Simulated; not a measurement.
# Bands by layer and vacuum level of the (100) face of In (6-atom slab)

Wanted: the bands by layer, the work function or ionisation potential, and valence spectra of the (100) face of In (6-atom slab).

Program: an electronic-structure code. Level of theory: DFT, PBE, plane-wave PAW, default files, scalar-relativistic, in the first sound run; inputs show where later runs differ. Results are calculated unless marked as measured.

Report form: the programs' logs are mostly left out.

## Step 1: The structure

It takes space group I4/mmm (No. 139, tetragonal). The conventional cell has a = 3.251 Å, b = 3.251 Å, c = 4.947 Å, α = 90.00°, β = 90.00°, γ = 90.00°. Nearest to In lie 12 In at 3.25 to 3.38 Å.

Coordinates:

```cif
data_structure
_symmetry_space_group_name_H-M 'P 1'
_symmetry_Int_Tables_number 1
_cell_length_a 3.3769
_cell_length_b 3.3769
_cell_length_c 3.3769
_cell_angle_alpha 122.453
_cell_angle_beta 122.453
_cell_angle_gamma 85.801
_cell_volume 26.14
loop_
_atom_site_label
_atom_site_type_symbol
_atom_site_fract_x
_atom_site_fract_y
_atom_site_fract_z
_atom_site_occupancy
In1 In 0.00000 0.00000 0.00000 1
```

## Step 2: The crystal that the slab is cut from

The crystal itself, as given and without relaxation, is the reference for what the surface changes.

The input, input.yaml:

```yaml
crystal:
  lattice:
    - [-1.62547, 1.62547, 2.4737]
    - [1.62547, -1.62547, 2.4737]
    - [1.62547, 1.62547, -2.4737]
  atoms:
    - { symbol: In, position: [0.0, 0.0, 0.0] }
kpoints:
  mp_grid: { grid: [18, 18, 18] }
scf:
  occupations: { method: fermi_dirac, width: 0.05 }
  n_extra_bands: 12
hamiltonian:
  xc: pbe
  pseudopotentials: { kind: paw }
output:
  forces: true
  stress: true
  efg: { contact_densities: true }
  dos:
    projected: true
    de: 0.05
    e_range: [-30, 12]
    nscf_kmesh: { grid: [24, 24, 24] }
```

Launch:

```bash
$ dft run input.yaml --threads 4 --pin off --max-ram 12288MiB --backend cpu --events-out ev --progress --plain --runs-dir out
```

It took 8.4 s on 4 threads of Arm Neoverse V1, shared host; peak memory 0.56 GiB.

Numbers from this step:

```
free energy                                    : -5597.8384 eV
energy at zero smearing                        : -5597.8363 eV
smearing term TS                               : 0.004187 eV
Fermi energy                                   : 10.27 eV
symmetry operations                            : 16
pressure                                       : 2.010 GPa
zero of energy                                 : Fermi level
share of occupied states in no projected shell : 0.0014 of the occupied states in the window
DOS at the Fermi level                         : 0.4098 states/eV/cell
```

The spectra weight each projected shell by its atomic cross section (Dirac–Hartree–Slater) and angular factor, for unpolarised light with the analyser at 54.7° from the beam. Broadening, on top of any smearing of the DOS itself: a Gaussian of 0.2 eV and a Lorentzian of 0.1 eV plus 0.05 times the binding energy (full widths), Fermi edge at 300 K. Curves are cut 10 eV under the photon energy, above any shell that the free atom's threshold puts out of reach, or at the lower edge of the window: 11.2 eV at 21.2 eV, 16.4 eV at 100 eV, 16.4 eV at 150 eV, 16.4 eV at 1486.7 eV and 16.4 eV at 9251.7 eV. Dipole terms alone, which is rough above 3 keV; no background, satellites or final-state effects.

How the area divides among the shells (%):

| shell | 21.2 eV | 100 eV | 150 eV | 1486.7 eV | 9251.7 eV |
| --- | --- | --- | --- | --- | --- |
| In 5s | 1.7 | 2.6 | 5.5 | 2.1 | 17.9 |
| In 5p | 98.3 | 0.9 | 2.1 | 1.3 | 5.4 |
| In 4d | 0.0 | 96.5 | 92.3 | 96.7 | 76.7 |

Cross sections used, in Mb an electron:

```csv
shell,21.2 eV,100 eV,150 eV,1486.7 eV,9251.7 eV
In 5s,0.0079,0.026,0.016,5.0e-4,1.4e-5
In 5p,0.37,0.0074,0.0050,2.4e-4,3.4e-6
In 4d,-,0.13,0.037,0.0031,8.1e-6
```

At the Fermi level the DOS is 0.41 states/eV a cell, and on the broadened curves In 5p holds 65 % of the total there.

## Step 3: Relaxation

System of this step: In. The cell holds 6 atoms: 6 In. Cell: a = 3.251 Å, b = 4.947 Å, c = 21.127 Å, α = 90.0°, β = 90.0°, γ = 90.0°. It derives from In. How the cell was made: stoichiometric; both faces alike. Regions: L1, 1 atom (1 In); L2, 1 atom (1 In); L3, 1 atom (1 In); mid, 1 atom (1 In); rest, 2 atoms (2 In). Vacuum lies along c.

Levels and vacuum steps follow bond lengths, so the atoms are relaxed first. 2 atoms are held to stand for the bulk.

The input, input.yaml:

```yaml
crystal:
  lattice:
    - [3.25094, 0.0, 0.0]
    - [0.0, 4.9474, 0.0]
    - [0.0, 0.0, 21.12735]
  atoms:
    - { symbol: In, position: [1.0, 1.0, 0.692341917] }
    - { symbol: In, position: [0.5, 0.5, 0.61540515] }
    - { symbol: In, position: [1.0, 1.0, 0.538468383] }
    - { symbol: In, position: [0.5, 0.5, 0.461531617] }
    - { symbol: In, position: [1.0, 1.0, 0.38459485] }
    - { symbol: In, position: [0.5, 0.5, 0.307658083] }
kpoints:
  mp_grid: { grid: [10, 6, 1] }
scf:
  occupations: { method: fermi_dirac, width: 0.05 }
  n_extra_bands: 8
hamiltonian:
  xc: pbe
  pseudopotentials: { kind: paw }
output:
  forces: true
  write_potential: true
  volumetric_format: []
relax:
  f_tol: 0.03
  max_steps: 45
  constraints: [{ sites: [2, 3] }]
```

Wall time 17 s (4 threads); peak memory 0.94 GiB.

Relaxation path:

```csv
step,energy less that of the first step (eV),largest force component (eV/Å)
1,0.0000,0.1145
2,-0.0084,0.0468
3,-0.0101,0.0066
```

Forces are held to the 8 operations that the run works with; a distortion that breaks them can't arise in this run.

The atoms that moved most (Å):

```csv
atom,dx,dy,dz,length
In1,0.000,0.000,-0.063,0.063
In6,0.000,0.000,0.063,0.063
In2,0.000,0.000,0.033,0.033
In5,0.000,0.000,-0.033,0.033
```

The relaxed structure:

```xyz
6
Lattice="3.2509 0.0000 0.0000 0.0000 4.9474 0.0000 0.0000 0.0000 21.1273" Properties=species:S:1:pos:R:3
In    3.2509    4.9474   14.5643
In    1.6255    2.4737   13.0346
In    3.2509    4.9474   11.3764
In    1.6255    2.4737    9.7509
In    3.2509    4.9474    8.0928
In    1.6255    2.4737    6.5631
```

This step gave:

```
free energy               : -33586.3484 eV
energy at zero smearing   : -33586.3367 eV
smearing term TS          : 0.02352 eV
Fermi energy              : 2.739 eV
symmetry operations       : 8
work function, upper face : 3.768 eV
work function, lower face : 3.768 eV
```

The relaxation ends 1.7 meV an atom lower, with a largest force component of 0.0066 eV/Å on the free atoms.

## Step 4: Layer-resolved bands, DOS and potential

The main run: bands along the zone's path, each state's share in the top and middle regions, the DOS and the planar potential.

The input, input.yaml:

```yaml
crystal:
  lattice:
    - [3.25094, 0.0, 0.0]
    - [0.0, 4.9474, 0.0]
    - [0.0, 0.0, 21.12735]
  atoms:
    - { symbol: In, position: [1.0, 1.0, 0.6893554716] }
    - { symbol: In, position: [0.5, 0.5, 0.6169536254] }
    - { symbol: In, position: [1.0, 1.0, 0.538468383] }
    - { symbol: In, position: [0.5, 0.5, 0.461531617] }
    - { symbol: In, position: [1.0, 1.0, 0.3830463746] }
    - { symbol: In, position: [0.5, 0.5, 0.3106445284] }
kpoints:
  mp_grid: { grid: [12, 8, 1] }
scf:
  occupations: { method: fermi_dirac, width: 0.05 }
  n_extra_bands: 11
hamiltonian:
  xc: pbe
  pseudopotentials: { kind: paw }
output:
  forces: true
  write_potential: true
  volumetric_format: []
  efg: { contact_densities: true }
  dos:
    projected: true
    de: 0.05
    e_range: [-30, 12]
    method: { smearing: { sigma: 0.15, scheme: gaussian } }
  eigenstates:
    kpoints:
      - [0.5, 0.0, 0.0]
      - [0.46428571, 0.0, 0.0]
      - [0.42857143, 0.0, 0.0]
      - [0.39285714, 0.0, 0.0]
      - [0.35714286, 0.0, 0.0]
      - [0.32142857, 0.0, 0.0]
      # [... 40 more points ...]
      - [0.5, 0.1, 0.0]
      - [0.5, 0.05, 0.0]
    e_range: [-8.0, 4.0]
    unfold:
      supercell_matrix: [[1, 0, 0], [0, 1, 0], [0, 0, 1]]
      layers:
        axis: 3
        edges: [0.121316, 0.422289, 0.422389, 0.577611, 0.577711, 0.878683]
```

Run time: 22 s. Hardware: 4 threads; peak memory 1.1 GiB.

Numbers from this step:

```
free energy                                    : -33586.3525 eV
energy at zero smearing                        : -33586.3384 eV
smearing term TS                               : 0.02818 eV
Fermi energy                                   : 2.798 eV
share of occupied states in no projected shell : 0.0017 of the occupied states in the window
DOS at the Fermi level                         : 3.280 states/eV/cell
work function, upper face                      : 3.692 eV
work function, lower face                      : 3.692 eV
```

A(k,E), total over k along the path and E. Zero: Fermi level.

Ten even steps from '0' (0.0 eV⁻¹) to '9' (7.3 eV⁻¹), each cell a mean:
```
340333000121100000014200002303
321033200111000000054200033001
624334222121000000251225410029
231301345222220004324140000041
022141000212214551002530000430
125532222210010000004323335510
302311200010000000024502236755
120010022220000000130030033000
000202100224220002400225522000
122242222000103442000056693000
202102543000021000000152312454
121200012400000000000307300000
001010000020000000003022430000
130002000011000000041033225200
311000222233320001410322440354
211100000001102354003220024100
310100000000122200022300000454
111011000000210000333100000000
011001200002321014322000000000
000100022220012451230000000000
001110000000012004400000000000
000111000000212551000000000000
```
Columns: k along the path (Å⁻¹) from 0 to 3.20; rows upwards: E (eV) from -7.7 to 2.03.

A(k,E), top over k along the path and E. Zero: Fermi level.

Values in eV⁻¹, 12 rows by 16 columns, each cell a mean:
```
0.86 0.32 1.01 0.32 0.09 0.57 0.35 0.05 0.02 0.05 0.82 0.67 0.07 0.35 0.65 0.27
0.89 0.86 0.78 0.89 0.81 0.67 0.41 0.15 0.04 0.52 1.17 0.59 0.76 0.52 0.06 1.25
0.44 0.67 0.84 0.40 0.47 0.43 0.54 0.76 0.91 0.46 0.20 1.04 0.23 0.08 0.83 0.27
0.45 0.84 0.43 0.63 0.54 0.36 0.04 0.04 0.03 0.03 0.48 0.75 0.60 1.08 1.40 0.91
0.32 0.25 0.34 0.25 0.38 0.67 0.59 0.23 0.07 0.66 0.32 0.43 1.07 0.96 0.25 0.04
0.40 0.61 0.57 0.76 0.52 0.04 0.24 0.55 0.71 0.16 0.02 0.43 1.00 1.14 0.71 0.70
0.35 0.33 0.21 0.09 0.46 0.41 0.02 0.02 0.02 0.02 0.15 0.47 1.25 0.58 0.06 0.10
0.60 0.16 0.23 0.35 0.10 0.36 0.39 0.07 0.02 0.15 0.57 0.65 0.61 0.71 1.01 0.81
0.41 0.26 0.04 0.08 0.37 0.43 0.51 0.49 0.75 0.63 0.32 0.75 0.08 0.37 0.57 0.41
0.35 0.18 0.34 0.07 0.02 0.02 0.38 0.48 0.06 0.40 0.79 0.26 0.01 0.01 0.05 0.31
0.10 0.38 0.06 0.34 0.36 0.40 0.31 0.61 0.97 0.80 0.41 0.02 0.01 0.01 0.01 0.01
0.01 0.20 0.42 0.05 0.01 0.01 0.25 0.51 0.59 0.48 0.03 0.01 0.00 0.00 0.00 0.00
```
Columns: k along the path (Å⁻¹) from 0 to 3.20; rows upwards: E (eV) from -7.7 to 2.03.

A(k,E), middle over k along the path and E. Zero: Fermi level.

Ten even steps from '_' (0.00 eV⁻¹) to '@' (2.64 eV⁻¹), each cell a mean:
```
++::__::..::______..::__..______________::..________..::__==
--::____::::..____......______________++::::______--::____..
##::::::--==::....__....____________..--__::::====..____::@@
::--::::__..--++++::..::....______::..--::..--__________--..
__----..--..______..__::..__::::--______::----________::==__
__..++**::............____..____________==::::------==**..__
::__::--..__________..________________..====__::::::==**--==
__..____::..____....--______________..::__....____..==______
______..__--::____::..--::..______::==____--..----::--______
__....::++::::----______..__::====::________**----@@::______
::__::::__::++++==..______::..____________..++::==..::======
........______....--______________________--__**==__________
____..__..__________..__________________--__....::..________
__--______..________..________________--..__..==--..::..____
......______........----::..______..--..__..--::++++__..::::
........______________::..__::--++==____....==____--**::____
==____..______________....::::::________..==__________**##**
....____....____________::..________....==::________________
__::______....________::::::______....----__________________
__....________::::::::____::..::::__--==____________________
____::______________________::____++++______________________
______::____________________--##%%::________________________
```
Columns: k along the path (Å⁻¹) from 0 to 3.20; rows upwards: E (eV) from -7.7 to 2.03.

Peaks of A(k,E) at the labelled points: for each region the eleven nearest the zero at most, each over 6 % of that point's highest, and the highest may be left out; weight and spread sum the levels within three half widths or 0.3 eV, so near peaks share levels. Peaks of the spectral function, the first 40 of 81 rows:

```csv
point,weight on,E (eV),A (1/eV),weight near the peak,rms spread of levels (eV)
X,total,-5.34,12.77,2,0
X,total,-4.4,12.79,2,0
X,total,-2.74,12.65,2,0
X,total,-0.8,12.78,2,0
X,total,0.94,13.92,4,0.071
X,total,1.08,14.07,4,0.071
X,total,1.88,12.91,2,0
X,top,-5.34,3.058,0.478,0
X,top,-4.4,5.349,0.838,0
X,top,-2.74,4.29,0.678,0
X,top,-0.8,4.71,0.738,0
X,top,0.94,5.513,1.268,0.067
X,top,1.08,3.39,1.268,0.067
X,top,1.88,3.039,0.467,0
X,middle,-5.34,6.649,1.044,0
X,middle,-4.4,2.082,0.323,0
X,middle,-2.74,4.072,0.644,0
X,middle,-0.8,3.348,0.524,0
X,middle,0.96,2.98,1.463,0.06
X,middle,1.08,7.284,1.463,0.06
X,middle,1.88,6.827,1.064,0
Γ,total,-2.92,6.959,2,0.083
Γ,total,-2.76,6.934,2,0.083
Γ,total,-2.32,6.501,1,0
Γ,total,-1.26,6.377,1,0
Γ,total,-0.54,6.425,1,0
Γ,total,0.34,6.983,2,0.083
Γ,total,0.5,6.975,2,0.083
Γ,total,1,6.492,1,0
Γ,top,-2.92,2.76,0.628,0.079
Γ,top,-2.76,1.612,0.628,0.079
Γ,top,-2.32,1.57,0.24,0
Γ,top,-1.26,2.75,0.432,0
Γ,top,-0.54,2.496,0.389,0
Γ,top,0.34,2.168,0.634,0.082
Γ,top,0.5,2.266,0.634,0.082
Γ,top,1,2.661,0.412,0
Γ,middle,-2.92,1.435,0.742,0.071
Γ,middle,-2.76,3.705,0.742,0.071
Γ,middle,-2.32,3.357,0.52,0
```

The DOS has structure finer than the step of the table below, so its rows give means over 1 eV, whole bins alone (the curve runs from -16.8 to 3.42 eV). Peaks (eV: height): total -14.6: 124; In 5p -0.7: 3.39, 0.5: 3.38, 1.4: 2.78, 2.9: 3.97; In 5s -4.5: 1.96, -4.1: 1.86, -2.8: 1.63, -2.1: 1.48; In 4d -14.6: 123.

The DOS by E, zero at the Fermi level; means over each step; values in states/eV/cell:

```csv
E (eV),total,In 5p,In 5s,In 4d
-16,0,0,0,0
-15,37.3,0.0933,0.0422,37.2
-14,22.7,0.0416,0.00889,22.6
-13,0,0,0,0
-12,0,0,0,0
-11,0,0,0,0
-10,4.6e-4,5.7e-5,4.0e-4,0
-9,0.450,0.135,0.314,4.6e-4
-8,1.07,0.479,0.584,0.00365
-7,1.32,0.664,0.644,0.00765
-6,1.89,0.919,0.948,0.0141
-5,2.05,0.894,1.13,0.0182
-4,2.69,1.01,1.65,0.0224
-3,1.95,0.701,1.22,0.0114
-2,2.34,1.48,0.822,0.0104
-1,2.94,2.36,0.530,0.0159
0,3.09,2.26,0.760,0.0142
1,3.40,2.59,0.710,0.0148
2,3.42,2.62,0.648,0.0125
```

Simulated valence spectra by photon energy, shown to 13 eV, since a deeper line would dwarf them at some energies; the 100 % can be that line's tail at the edge; this run's widths, added to any smearing of the DOS itself: Gaussian 0.6 eV, Lorentzian 0.05 eV plus 0.08 an eV of depth. Table of intensity by binding energy, zero at the Fermi level; values in % of the maximum within 13 eV:

```
binding energy (eV)  21.2 eV  40.8 eV  1486.7 eV  5950 eV
                 -1     1.55     1.17       1.28     1.83
                  0     43.6     2.00       4.68     15.3
                  1     89.9     2.92       7.82     26.7
                  2     57.6     2.87       7.93     29.4
                  3     32.8     3.06       8.31     32.2
                  4     39.3     3.78       10.1     38.9
                  5     36.1     4.09       9.10     31.5
                  6     32.8     4.62       8.69     26.7
                  7     24.7     5.39       8.37     21.6
                  8     17.6     6.77       9.15     19.9
                  9     7.19     9.02       10.2     15.9
                 10     1.92     13.2       13.4     14.8
                 11    0.889     21.5       21.5     22.0
                 12        -     41.1       41.0     41.2
```

Maxima picked by a test of local sharpness, so broad peaks and shoulders can be missing; peaks within 0.45 eV of a curve's cut are left out. Valence peaks, by row:

| photon energy (eV) | binding energy (eV) | height (% of the maximum within 13 eV) | main shell | its share (%) |
| --- | --- | --- | --- | --- |
| 21.2 | 4.15 | 39.73 | In 5p | 96.66 |
| 21.2 | 0.7 | 100 | In 5p | 99.44 |
| 40.8 | 14.55 | 625.9 | In 4d | 99.99 |
| 1487 | 14.55 | 619.5 | In 4d | 99.96 |
| 1487 | 4.2 | 10.24 | In 5s | 54 |
| 1487 | 0.65 | 8.556 | In 5p | 51.08 |
| 5950 | 14.55 | 617.9 | In 4d | 99.83 |
| 5950 | 4.1 | 39.16 | In 5s | 77.32 |
| 5950 | 2.75 | 33.33 | In 5s | 76.37 |
| 5950 | 0.65 | 30.06 | In 5p | 50.56 |

From the Fermi level. The planar mean, electrostatic potential by z:

| z (Å) | planar mean, electrostatic potential (eV) |
| --- | --- |
| 0.0 | 3.69 |
| 0.5 | 3.69 |
| 1.0 | 3.69 |
| 1.5 | 3.69 |
| 2.0 | 3.69 |
| 2.5 | 3.69 |
| 3.0 | 3.69 |
| 3.5 | 3.68 |
| 4.0 | 3.64 |
| 4.5 | 3.51 |
| 5.0 | 3.09 |
| 5.5 | 1.64 |
| 6.0 | -2.78 |
| 6.5 | -5.97 |
| 7.0 | -5.56 |
| 7.5 | -5.11 |
| 8.0 | -6.35 |
| 8.5 | -5.23 |
| 9.0 | -3.73 |
| 9.5 | -5.84 |
| 10.0 | -5.88 |
| 10.5 | -3.97 |
| 11.0 | -5.43 |
| 11.5 | -6.12 |
| 12.0 | -4.14 |
| 12.5 | -4.57 |
| 13.0 | -6.32 |
| 13.5 | -5.50 |
| 14.0 | -5.19 |
| 14.5 | -6.17 |
| 15.0 | -3.94 |
| 15.5 | 0.829 |
| 16.0 | 2.88 |
| 16.5 | 3.45 |
| 17.0 | 3.62 |
| 17.5 | 3.67 |
| 18.0 | 3.69 |
| 18.5 | 3.69 |
| 19.0 | 3.69 |
| 19.5 | 3.69 |
| 20.0 | 3.69 |
| 20.5 | 3.69 |

Window up to 3.4 eV. Shell moments, by row:

```csv
element,shell,occupied states an atom,centre of occupied part (eV),rms width of occupied part (eV),centre up to the window's top (eV),rms width up to the window's top (eV)
In,5s,1.365,-4.457,2.367,-3.091,3.313
In,5p,1.626,-3.392,2.795,-0.7299,3.361
In,4d,9.987,-14.54,0.5018,-14.53,0.6799
```

The broadened DOS, unweighted empty DOS by E, zero at the Fermi level; read off at these points:

| E (eV) | broadened DOS, unweighted empty DOS (states/eV/cell) |
| --- | --- |
| -0.93 | 5.2e-4 |
| -0.82 | 0.00216 |
| -0.72 | 0.00781 |
| -0.62 | 0.0245 |
| -0.53 | 0.0670 |
| -0.42 | 0.160 |
| -0.33 | 0.338 |
| -0.23 | 0.628 |
| -0.12 | 1.04 |
| -0.03 | 1.56 |
| 0.07 | 2.13 |
| 0.17 | 2.68 |
| 0.28 | 3.15 |
| 0.38 | 3.49 |
| 0.47 | 3.68 |
| 0.57 | 3.74 |
| 0.68 | 3.67 |
| 0.78 | 3.54 |
| 0.88 | 3.39 |
| 0.97 | 3.27 |
| 1.07 | 3.19 |
| 1.18 | 3.17 |
| 1.27 | 3.19 |
| 1.38 | 3.22 |
| 1.48 | 3.22 |
| 1.57 | 3.20 |
| 1.68 | 3.14 |
| 1.77 | 3.08 |
| 1.88 | 3.08 |
| 1.98 | 3.16 |
| 2.08 | 3.33 |
| 2.17 | 3.59 |
| 2.27 | 3.87 |
| 2.38 | 4.14 |
| 2.48 | 4.36 |
| 2.58 | 4.52 |
| 2.67 | 4.62 |
| 2.77 | 4.68 |

The spectra weight each projected shell by its atomic cross section (Dirac–Hartree–Slater) and angular factor, for unpolarised light with the analyser at 54.7° from the beam. Broadening, on top of any smearing of the DOS itself: a Gaussian of 0.6 eV and a Lorentzian of 0.05 eV plus 0.08 times the binding energy (full widths), Fermi edge at 77 K. Each atom is damped by exp[−depth/(λ cos θ)], θ = 60° from the normal, λ from the universal curve. Curves are cut 10 eV under the photon energy, above any shell that the free atom's threshold puts out of reach, or at the lower edge of the window: 11.2 eV at 21.2 eV, 16.8 eV at 40.8 eV, 16.8 eV at 1486.7 eV and 16.8 eV at 5950 eV. Dipole terms alone, which is rough above 3 keV; no background, satellites or final-state effects.

Share of each shell in the spectrum's area (%), by photon energy:

| shell | 21.2 eV | 40.8 eV | 1486.7 eV | 5950 eV |
| --- | --- | --- | --- | --- |
| In 5s | 1.8 | 0.2 | 2.1 | 10.4 |
| In 5p | 98.2 | 0.3 | 1.2 | 3.8 |
| In 4d | 0.0 | 99.5 | 96.6 | 85.7 |

Cross sections used, in Mb an electron:

```
shell  21.2 eV  40.8 eV  1486.7 eV  5950 eV
In 5s   0.0079    0.041     5.0e-4   3.6e-5
In 5p     0.37    0.050     2.4e-4   1.1e-5
In 4d        -      2.9     0.0031   4.1e-5
```

(Continued in part 2 of 2.)

[Logs are printed without paths, hosts, clocks, repeated set-up lines and the standing remarks that a program may print on its own settings, such as how far it seeks lower states.]

[Hosts, paths, dates, database ids (printed as entryN), source tags and the programs' standing remarks are cut or masked in the printed files.]

[Maps of the electrostatic potential energy from the program leave out the sawtooth potential of an applied field or a dipole correction, so their vacuum need not be flat; work functions include it.]
